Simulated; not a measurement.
# Magnetic state of SrMnPF from several starts, part 2 of 2

A self-consistent run ends on one state, which hangs on the start. Several orders of SrMnPF are therefore started and their energies compared.

Plane-wave spin-polarised DFT; first run at PBEsol; each input names its own settings.

So far, largest site moment (μB): step 2 (start 1: ferro ++) 3.54; step 3 (start 2: antiferro +−) 3.65.

### Step 4. Start 3: antiferro q=(1/2,1/2,0) +−+− (continued)

Level of this step: PBEsol; plane-wave spin-polarised DFT, collinear, default PAW files, self-consistent single point.

Site moment by atom:

```
atom  site moment (μB)
 Sr1              0.00
 Sr2              0.00
 Sr3              0.00
 Sr4              0.00
 Mn5              3.66
 Mn6             -3.66
 Mn7              3.66
 Mn8             -3.66
  P9              0.00
 P10              0.00
 P11              0.00
 P12              0.00
 F13              0.00
 F14              0.00
 F15              0.00
 F16              0.00
```

The run ends antiferromagnetic, with moments up to 3.66 μB, 69.0 meV an atom below the first run in free energy.

### Step 5. Start 4: antiferro q=(0,1/2,0) +−+−

The density is converged from the given moments; the state reached depends on that start.

The cell is doubled to 16 atoms to hold this order.

This run holds the same structure in another cell (a 8.355 → 4.177 Å, b 5.908 → 8.355 Å, γ 45.0 → 90.0°).

Input file input.yaml:

```yaml
crystal:
  lattice:
    - [4.17743, 0.0, 0.0]
    - [0.0, 8.35486, 0.0]
    - [0.0, 0.0, 9.122368]
  atoms:
    - { symbol: Sr, position: [0.0, 0.25, 0.8475] }
    - { symbol: Sr, position: [0.0, 0.75, 0.8475] }
    - { symbol: Sr, position: [0.5, 0.0, 0.1525] }
    - { symbol: Sr, position: [0.5, 0.5, 0.1525] }
    - { symbol: Mn, position: [0.5, 0.25, 0.5], spin: 3.5 }
    - { symbol: Mn, position: [0.5, 0.75, 0.5], spin: -3.5 }
    - { symbol: Mn, position: [0.0, 0.0, 0.5], spin: 3.5 }
    - { symbol: Mn, position: [0.0, 0.5, 0.5], spin: -3.5 }
    - { symbol: P, position: [0.0, 0.25, 0.33457] }
    - { symbol: P, position: [0.0, 0.75, 0.33457] }
    - { symbol: P, position: [0.5, 0.0, 0.66543] }
    - { symbol: P, position: [0.5, 0.5, 0.66543] }
    - { symbol: F, position: [0.5, 0.25, 0.0] }
    - { symbol: F, position: [0.5, 0.75, 0.0] }
    - { symbol: F, position: [0.0, 0.0, 0.0] }
    - { symbol: F, position: [0.0, 0.5, 0.0] }
magnetization:
  spin_polarized: true
kpoints:
  mp_grid: { grid: [12, 6, 6] }
hamiltonian:
  xc: pbesol
scf:
  occupations: { method: fermi_dirac, width: 0.15 }
  lower_state_search: "off"
checkpoint:
  write: ground.run
  compress: false
  write_wavefunctions: false
  write_every: 100000
```

The run is started by

```console
$ dft run input.yaml --threads 4 --pin off --max-ram 8192MiB --backend cpu --events-out ev --progress --plain --runs-dir out
```

Numbers of over 12 decimals in the logs are rounded to 6 here.

The program printed:

```text
[...]
Crystal: 16 atoms, lattice volume = 318.387 Å³
Basis set: ecut = 420 eV, 6229 PW (Γ)
Bands: 100, of which v1, the nominal top of the filled ones, is band 74 counted from 1 (73 counted from 0)
Symmetry: 4 space group operations
[...]
k-points: 140 of 432
[...]
Starting moments: Σ|m| = 14 μB on 4 of 16 sites
[...]
Free energy (F): -35623.315845 eV
[...]
Internal energy: -35622.956806 eV  (E = F + TS)
E sigma→0 (E₀):  -35623.136325 eV
Entropy (-TS):   -0.359039 eV (-22.440 meV/atom)
Fermi energy:    8.434194 eV
[...]
[key lines of the parts left out:]
SCF converged after 16 iterations
Magnetization: 0.0000 μB (74.0000 up, 74.0000 down)
```

Wall time 69 s (4 threads of Intel Xeon 6975P-C (Granite Rapids), shared host); peak memory 4.5 GiB.

The run ends antiferromagnetic, with moments up to 3.62 μB, 58.4 meV an atom below the first run in free energy.

### Step 6. The states side by side

Lowest of the starts tried; no proof of the ground state. Ranking, by row:

```
                 typed order        final state  order kept  energy over the lowest (meV an atom)  energy (meV a magnetic atom)  largest moment (μB)  net moment (μB a cell)  atoms
                antiferro +-  antiferromagnetic         yes                                     0                             0                3.651                       0      8
antiferro q=(1/2,1/2,0) +-+-  antiferromagnetic         yes                                 30.52                         122.1                 3.66                       0     16
  antiferro q=(0,1/2,0) +-+-  antiferromagnetic         yes                                 41.18                         164.7                 3.62                       0     16
                    ferro ++      ferromagnetic         yes                                 99.57                         398.3                3.539                   7.725      8
```

### Step 7. Against a Heisenberg model

Couplings from a run on the lowest state (constrained moments), the nearest shells, then any above a tenth of the largest J:

```
 pair  distance (Å)  mean J (meV)  range within the shell (meV)
Mn–Mn          2.95         -53.4                             0
Mn–Mn          4.18         -20.8                             0
Mn–Mn          5.91          1.35                             0
Mn–Mn          6.61         0.686                             0
Mn–Mn          8.35         0.888                             0
Mn–Mn          8.86         0.344                             0
Mn–Mn          9.12       0.00794                             0
Mn–Mn          9.34         0.155                             0
```

With E = −Σ J e·e over ordered pairs, summed pair by pair out to 11.26 Å, the orders cost (meV a magnetic atom):

```
                 typed order  self-consistent  from the couplings
                antiferro +-              0.0                 0.0
antiferro q=(1/2,1/2,0) +-+-            122.1                41.1
  antiferro q=(0,1/2,0) +-+-            164.7               133.6
                    ferro ++            398.3               409.2
```

### Step 8. Outcome

| Quantity | Value |
| --- | --- |
| lowest state found | antiferromagnetic (typed antiferro +−) |
| largest site moment in that state | 3.65 μB |
| net moment a cell in that state | 0 μB |
| next state | antiferromagnetic, 122 meV a magnetic atom higher |

In words: Of the runs that finished, the antiferromagnetic state from the start «antiferro +−» lies lowest, with moments up to 3.65 μB, 122 meV a magnetic atom below the next, another antiferromagnetic state. The moments on Mn change by no more than 4 % between the orders, so they keep their size. A coupling run on the lowest state with moments reads a negative rotation (-0.041 meV a cell at q = (0.00, 0.00, -0.50) of its cell, a point of a coarse mesh), so another order, collinear or not, may lie lower; for orders in the ranking the self-consistent energies outweigh this reading. The couplings rank the orders as the self-consistent runs do; the largest miss is 80.9 meV, on an order at 122 meV.

Caveats: Only free energies at a smearing of 0.15 eV are compared; with states at the Fermi level the differences shift at zero width. Only 4 distinct collinear end states were compared; further patterns, canted and longer-period orders are not in the ranking. The cell is a computed entry of a database, at its computed volume; whether it is the phase that this substance takes at low temperature was not checked, so the results belong to this structure alone. The program's own search for lower states was off in the run that this rests on.

[Logs and program files are shortened in this print: banners, set-up blocks, solver, clock and traceback lines can be left out without a mark of their own.]

[Logs are printed without paths, hosts, clocks, repeated set-up lines and the standing remarks that a program may print on its own settings, such as how far it seeks lower states.]

[Hosts, paths, dates, database ids (printed as entryN), source tags and the programs' standing remarks are cut or masked in the printed files.]

[Where a cell is said to come from a database of computed structures, the database is the Materials Project.]
